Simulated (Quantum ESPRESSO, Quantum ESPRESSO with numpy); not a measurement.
# Carriers in GaN (2H polytype, cell built by hand), part 2 of 2

How do electrons and holes move in GaN (2H polytype, cell built by hand)? Find the band edges, their curvature and the transport coefficients against doping.

Quantum ESPRESSO 7.5; DFT PBEsol, scalar-relativistic, plane waves, GBRV ultrasoft pseudopotentials.

So far. Step 6 (Bands along a path): On this path the gap is direct, 1.91 eV, with the valence top at Γ and the conduction bottom at Γ. Step 7 (Effective masses): The refined gap is 1.905 eV, within a few meV of the value on the ground-state mesh.

## Step 8: Boltzmann transport at constant relaxation time

The bands are interpolated by star functions and summed on a fine mesh. With rigid bands and one relaxation time τ, the Seebeck coefficient is free of τ and the conductivities scale with it.

This step: DFT PBEsol, scalar-relativistic, plane waves, GBRV ultrasoft pseudopotentials (Quantum ESPRESSO with numpy post-processing).

Numbers from this step:

```yaml
hole_density_of_states_mass_at_300_k: 2.52 m_e, all valleys
electron_density_of_states_mass_at_300_k: 0.18 m_e, all valleys; rough where light
gap_used: 1.905 eV
```

Rigid bands, constant relaxation time; rows that the mesh does not resolve are left out; y agrees with x. Transport, by row, the first 40 of 43 rows:

| T (K) | doping (cm^-3, + holes) | mu - E_VBM (eV) | S x (uV/K) | S z (uV/K) | sigma/tau x (1/(Ω m s)) | sigma/tau z (1/(Ω m s)) | kappa_e/tau x (W/(m K s)) | kappa_e/tau z (W/(m K s)) | S² sigma/tau x (W/(m K² s)) | S² sigma/tau z (W/(m K² s)) | R_H, B along z (cm³/C) | Lorenz number (1e-8 V²/K²) | conductivity mass (m_e) | minority/majority carriers | mean S with tau ~ 1/DOS (uV/K) |
| --- | --- | --- | --- | --- | --- | --- | --- | --- | --- | --- | --- | --- | --- | --- | --- |
| 300 | -1.00e21 | 3.115 | -9.5 | -8.5 | 5.96e19 | 6.76e19 | 4.41e14 | 4.96e14 | 5.40e9 | 4.89e9 | -0.00627 | 2.46 | 0.453 | 4.70e-54 | -0.5 |
| 300 | -3.00e20 | 2.585 | -15.4 | -17.2 | 2.57e19 | 2.98e19 | 1.84e14 | 2.12e14 | 6.07e9 | 8.83e9 | -0.0207 | 2.38 | 0.313 | 1.30e-44 | -0.8 |
| 300 | -1.00e20 | 2.281 | -27.7 | -27.6 | 1.10e19 | 1.24e19 | 8.01e13 | 8.72e13 | 8.43e9 | 9.46e9 | -0.0627 | 2.4 | 0.246 | 4.80e-39 | -5.3 |
| 300 | -3.00e18 | 1.931 | -187.9 | -186.2 | 4.36e17 | 4.82e17 | 2.54e12 | 2.82e12 | 1.54e10 | 1.67e10 | -2.08 | 1.94 | 0.187 | 1.20e-31 | -139.5 |
| 300 | -1.00e18 | 1.893 | -275 | -273.2 | 1.47e17 | 1.63e17 | 8.23e11 | 9.12e11 | 1.11e10 | 1.22e10 | -6.23 | 1.87 | 0.185 | 1.60e-30 | -222.3 |
| 300 | -1.00e17 | 1.829 | -469.8 | -468.1 | 1.47e16 | 1.64e16 | 8.10e10 | 8.96e10 | 3.25e9 | 3.59e9 | -62.3 | 1.83 | 0.184 | 1.80e-28 | -414.9 |
| 300 | 1.00e17 | 0.1786 | 806.8 | 823.5 | 1.95e15 | 1.55e15 | 1.11e10 | 9.66e9 | 1.27e9 | 1.05e9 | 82.9 | 1.95 | 1.55 | 1.90e-28 | 761.9 |
| 300 | 1.00e18 | 0.119 | 608.5 | 625.1 | 1.95e16 | 1.55e16 | 1.11e11 | 9.66e10 | 7.22e9 | 6.05e9 | 8.29 | 1.95 | 1.55 | 1.90e-30 | 563.5 |
| 300 | 3.00e18 | 0.0904 | 513.9 | 530.6 | 5.85e16 | 4.65e16 | 3.34e11 | 2.90e11 | 1.55e10 | 1.31e10 | 2.76 | 1.95 | 1.55 | 2.10e-31 | 469.1 |
| 300 | 1.00e19 | 0.0587 | 410.7 | 427.5 | 1.95e17 | 1.55e17 | 1.12e12 | 9.71e11 | 3.29e10 | 2.84e10 | 0.828 | 1.96 | 1.55 | 1.80e-32 | 366.1 |
| 300 | 3.00e19 | 0.0284 | 317.7 | 334.5 | 5.84e17 | 4.69e17 | 3.39e12 | 2.94e12 | 5.90e10 | 5.24e10 | 0.276 | 1.98 | 1.55 | 1.90e-33 | 273.5 |
| 300 | 1.00e20 | -0.0092 | 219.7 | 236.5 | 1.94e18 | 1.60e18 | 1.17e13 | 1.01e13 | 9.36e10 | 8.93e10 | 0.0827 | 2.03 | 1.54 | 1.30e-34 | 177.3 |
| 300 | 3.00e20 | -0.055 | 141.7 | 155.3 | 5.72e18 | 5.05e18 | 3.68e13 | 3.23e13 | 1.15e11 | 1.22e11 | 0.0279 | 2.14 | 1.54 | 7.50e-36 | 103.7 |
| 300 | 1.00e21 | -0.1373 | 79.3 | 81.7 | 1.88e19 | 1.82e19 | 1.28e14 | 1.22e14 | 1.18e11 | 1.21e11 | 0.00869 | 2.26 | 1.52 | 9.30e-38 | 52.9 |
| 600 | -3.00e20 | 2.579 | -31.4 | -32.1 | 2.54e19 | 2.93e19 | 3.66e14 | 4.20e14 | 2.50e10 | 3.03e10 | -0.0209 | 2.4 | 0.317 | 2.10e-22 | -5.8 |
| 600 | -1.00e20 | 2.273 | -54.8 | -56.7 | 1.08e19 | 1.21e19 | 1.49e14 | 1.68e14 | 3.26e10 | 3.89e10 | -0.0628 | 2.3 | 0.25 | 2.30e-19 | -21.9 |
| 600 | -3.00e19 | 2.073 | -106.6 | -107.3 | 3.81e18 | 4.18e18 | 4.78e13 | 5.32e13 | 4.33e10 | 4.82e10 | -0.209 | 2.1 | 0.215 | 3.70e-17 | -60.2 |
| 600 | -3.00e18 | 1.882 | -272.4 | -272 | 4.14e17 | 4.55e17 | 4.60e12 | 5.11e12 | 3.07e10 | 3.37e10 | -2.09 | 1.86 | 0.198 | 1.50e-14 | -215.3 |
| 600 | -1.00e18 | 1.819 | -364.1 | -363.5 | 1.39e17 | 1.53e17 | 1.52e12 | 1.69e12 | 1.84e10 | 2.02e10 | -6.27 | 1.83 | 0.196 | 1.50e-13 | -305.7 |
| 600 | -1.00e17 | 1.697 | -561.1 | -560.5 | 1.39e16 | 1.54e16 | 1.51e11 | 1.68e11 | 4.39e9 | 4.82e9 | -62.6 | 1.82 | 0.196 | 1.60e-11 | -502.1 |
| 600 | 1.00e17 | 0.412 | 905.4 | 918 | 1.91e15 | 1.72e15 | 2.25e10 | 2.04e10 | 1.56e9 | 1.45e9 | 85 | 1.97 | 1.53 | 1.60e-11 | 855.2 |
| 600 | 1.00e18 | 0.2929 | 707 | 719.6 | 1.91e16 | 1.72e16 | 2.25e11 | 2.04e11 | 9.54e9 | 8.88e9 | 8.5 | 1.97 | 1.53 | 1.60e-13 | 656.8 |
| 600 | 3.00e18 | 0.236 | 612.4 | 625 | 5.72e16 | 5.15e16 | 6.74e11 | 6.13e11 | 2.15e10 | 2.01e10 | 2.83 | 1.97 | 1.53 | 1.80e-14 | 562.2 |
| 600 | 1.00e19 | 0.1733 | 508.9 | 521.4 | 1.91e17 | 1.72e17 | 2.25e12 | 2.05e12 | 4.94e10 | 4.67e10 | 0.851 | 1.97 | 1.53 | 1.60e-15 | 458.8 |
| 600 | 3.00e19 | 0.1152 | 414.9 | 427.2 | 5.72e17 | 5.16e17 | 6.76e12 | 6.16e12 | 9.85e10 | 9.42e10 | 0.284 | 1.98 | 1.53 | 1.70e-16 | 365.2 |
| 600 | 1.00e20 | 0.0487 | 313.6 | 325.1 | 1.90e18 | 1.73e18 | 2.27e13 | 2.08e13 | 1.87e11 | 1.83e11 | 0.0853 | 1.99 | 1.53 | 1.40e-17 | 264.9 |
| 600 | 3.00e20 | -0.02 | 225.4 | 234.7 | 5.69e18 | 5.30e18 | 6.90e13 | 6.42e13 | 2.89e11 | 2.92e11 | 0.0286 | 2.02 | 1.52 | 1.30e-18 | 179.7 |
| 600 | 1.00e21 | -0.1207 | 140.1 | 144.8 | 1.89e19 | 1.83e19 | 2.38e14 | 2.32e14 | 3.70e11 | 3.83e11 | 0.00874 | 2.11 | 1.51 | 5.40e-20 | 103.1 |
| 900 | -3.00e20 | 2.57 | -47.1 | -47.9 | 2.51e19 | 2.90e19 | 5.32e14 | 6.07e14 | 5.56e10 | 6.64e10 | -0.021 | 2.35 | 0.32 | 7.40e-15 | -12.1 |
| 900 | -1.00e20 | 2.259 | -81.3 | -83.7 | 1.06e19 | 1.18e19 | 2.09e14 | 2.35e14 | 6.98e10 | 8.29e10 | -0.0633 | 2.2 | 0.257 | 1.20e-12 | -38.1 |
| 900 | -3.00e19 | 2.048 | -147.4 | -148.9 | 3.64e18 | 4.02e18 | 6.50e13 | 7.30e13 | 7.91e10 | 8.91e10 | -0.211 | 2 | 0.224 | 6.20e-11 | -92 |
| 900 | -1.00e19 | 1.921 | -227.5 | -228.5 | 1.28e18 | 1.41e18 | 2.15e13 | 2.41e13 | 6.61e10 | 7.34e10 | -0.632 | 1.88 | 0.214 | 9.50e-10 | -167.8 |
| 900 | -3.00e18 | 1.812 | -325.6 | -326.2 | 3.90e17 | 4.30e17 | 6.40e12 | 7.18e12 | 4.14e10 | 4.57e10 | -2.1 | 1.83 | 0.209 | 1.30e-8 | -263.9 |
| 900 | -1.00e18 | 1.722 | -418.5 | -419.1 | 1.31e17 | 1.44e17 | 2.13e12 | 2.39e12 | 2.29e10 | 2.53e10 | -6.31 | 1.82 | 0.208 | 1.20e-7 | -356.3 |
| 900 | -1.00e17 | 1.542 | -616.2 | -616.7 | 1.31e16 | 1.44e16 | 2.13e11 | 2.38e11 | 4.98e9 | 5.49e9 | -63.1 | 1.81 | 0.208 | 1.30e-5 | -553.7 |
| 900 | 1.00e17 | 0.6674 | 962.6 | 971.6 | 1.90e15 | 1.79e15 | 3.40e10 | 3.25e10 | 1.76e9 | 1.69e9 | 86.4 | 2 | 1.51 | 1.30e-5 | 900.1 |
| 900 | 1.00e18 | 0.4888 | 764.4 | 773.5 | 1.90e16 | 1.79e16 | 3.30e11 | 3.14e11 | 1.11e10 | 1.07e10 | 8.65 | 1.94 | 1.51 | 1.30e-7 | 713.8 |
| 900 | 3.00e18 | 0.4035 | 669.7 | 678.8 | 5.69e16 | 5.38e16 | 9.91e11 | 9.42e11 | 2.55e10 | 2.48e10 | 2.88 | 1.94 | 1.51 | 1.40e-8 | 619.3 |
| 900 | 1.00e19 | 0.3098 | 566.1 | 575.2 | 1.90e17 | 1.79e17 | 3.30e12 | 3.14e12 | 6.07e10 | 5.93e10 | 0.865 | 1.94 | 1.51 | 1.30e-9 | 515.8 |
| 900 | 3.00e19 | 0.2236 | 471.8 | 480.8 | 5.68e17 | 5.38e17 | 9.92e12 | 9.45e12 | 1.27e11 | 1.24e11 | 0.288 | 1.94 | 1.51 | 1.40e-10 | 421.7 |

Mean of the diagonal. The Seebeck coefficient by p-type doping:

| p-type doping (cm^-3) | 300 K (μV/K) | 600 K (μV/K) | 900 K (μV/K) |
| --- | --- | --- | --- |
| 1.0e17 | 812 | 910 | 966 |
| 1.0e18 | 614 | 711 | 767 |
| 3.0e18 | 520 | 617 | 673 |
| 1.0e19 | 416 | 513 | 569 |
| 3.0e19 | 323 | 419 | 475 |
| 1.0e20 | 225 | 317 | 372 |
| 3.0e20 | 146 | 228 | 280 |
| 1.0e21 | 80.1 | 142 | 186 |

Density of states against energy, zero at the valence-band maximum; read off at these points:

energy (eV), density of states (states/eV/cell) and a bar:
```
    -1.46       3.68 ##############################
    -1.40       3.04 #########################
    -1.20       2.63 #####################
    -1.00       2.19 ##################
    -0.80       1.56 #############
    -0.60       1.27 ##########
    -0.40       0.90 #######
    -0.20       0.65 #####
     0.00       0.05 
     0.20       0.00 
     0.40       0.00 
     0.60       0.00 
     0.80       0.00 
     1.00       0.00 
     1.20       0.00 
     1.40       0.00 
     1.60       0.00 
     1.80       0.00 
     2.00       0.00 
     2.20       0.01 
     2.40       0.03 
     2.60       0.03 
     2.80       0.06 #
     3.00       0.07 #
     3.20       0.10 #
     3.40       0.13 #
```

Settings: bands on 18×18×8 points, 1203 star functions (5 a point), sums on 105×105×55; no shift of the gap.

The thermal density-of-states mass of electrons, 0.18 mₑ, agrees with 0.17 mₑ from the curvature and the valley count.

## Step 9: What came out

```yaml
gap: 1.905 eV, direct
valence_band_maximum: Γ
conduction_band_minimum: Γ
electron_masses_m: 0.158, 0.175, 0.175
hole_masses_along_100_from_the_top_branch_down_m: 2.17, 0.17, 1.2
hole_masses_along_001_from_the_top_branch_down_m: 2.06, 2.06, 0.14
seebeck_coefficient_at_300_k_p_type_1e19_cm_minus3_x_y_z: 411, 411, 428 µV/K
```

What this shows: GaN (2H polytype, cell built by hand) has a direct gap of 1.91 eV at this level, from Γ to Γ, with conductivity masses of 0.17 mₑ (from the curvature) for electrons and 1.6 mₑ (thermal average) for holes. The conduction valley is nearly isotropic. The valence top is 2-fold degenerate, so holes have several branches whose masses depend on direction. At 1e20 cm⁻³ and 300 K the power factor over τ is larger for holes, by a factor of 11; equal relaxation times are assumed, which favours heavy bands. Between 1e17 and 1e18 cm⁻³ the Seebeck coefficient of holes falls by 198 µV/K, the (k/e) ln 10 = 198 µV/K a decade of a non-degenerate gas. Semilocal functionals usually give gaps that are too small, and light masses that are too light along with them. Spin–orbit coupling is left out, which can shift and split bands of the heavier elements. The cell was built by hand with ideal stacking and relaxed free-standing, without a substrate.

Calculation against experiment:

| quantity | measured | PBEsol GBRV ultrasoft, Quantum ESPRESSO |
| --- | --- | --- |
| lattice constant a (Å) | 3.189 | 3.181 (-0.2 %) |
| lattice constant c (Å) | 5.186 | 5.183 (-0.1 %) |
| band gap (direct gap) (eV) | 3.4 | 1.91 (-1.49 eV) |
| effective mass (band mass at the minimum) (m_e) | 0.2 | 0.17 (-15.5 %) |

Measured values from arxiv:1710.05670 (2017), arxiv:2008.11387 (2020) and pmc:6823545 (2019).

Verdict: The lattice constant a is off by -0.2 %: good agreement. The lattice constant c is off by -0.1 %: good agreement. The band gap is off by -1.49 eV: a clear miss. Local and semilocal functionals usually give gaps below the measured ones. Zero-point and thermal motion shift the measured gap. The effective mass is off by -15.5 %: fair agreement. The grades are ours: good and fair within 0.7 and 1.5 % for the lattice constant a and 0.8 and 2 % for the lattice constant c. For lattice constants the calculation has a static lattice, without zero-point motion or thermal expansion.

Wall times in the study that this comes from, which may hold more runs than are used here (Quantum ESPRESSO's pw.x, PBEsol, GaN, 4 atoms, cutoff 45 Ry), all on 4 MPI ranks of Intel Xeon at 2.70GHz, shared host:

| run | k-mesh | dense mesh | runs | wall time |
| --- | --- | --- | --- | --- |
| SCF | 6×6×4 | – | 1 | 8.9 s |
| cell relaxation | 9×9×6 | – | 1 | 71 s |
| SCF | 9×9×6 | – | 1 | 20 s |
| states at fixed density | 18×18×8 | 18×18×8 | 1 | 34 s |
| bands at fixed density | – | – | 2 | 15 s each |

Each time is that of one step. Some steps read the files of earlier runs, which need not all be listed here.

[Launcher and loader lines and one remark on files are left out of these logs.]

[Logs are printed without paths, hosts, clocks, repeated set-up lines and the standing remarks that a program may print on its own settings, such as how far it seeks lower states.]

[Hosts, paths, dates, database ids (printed as entryN), source tags and the programs' standing remarks are cut or masked in the printed files.]
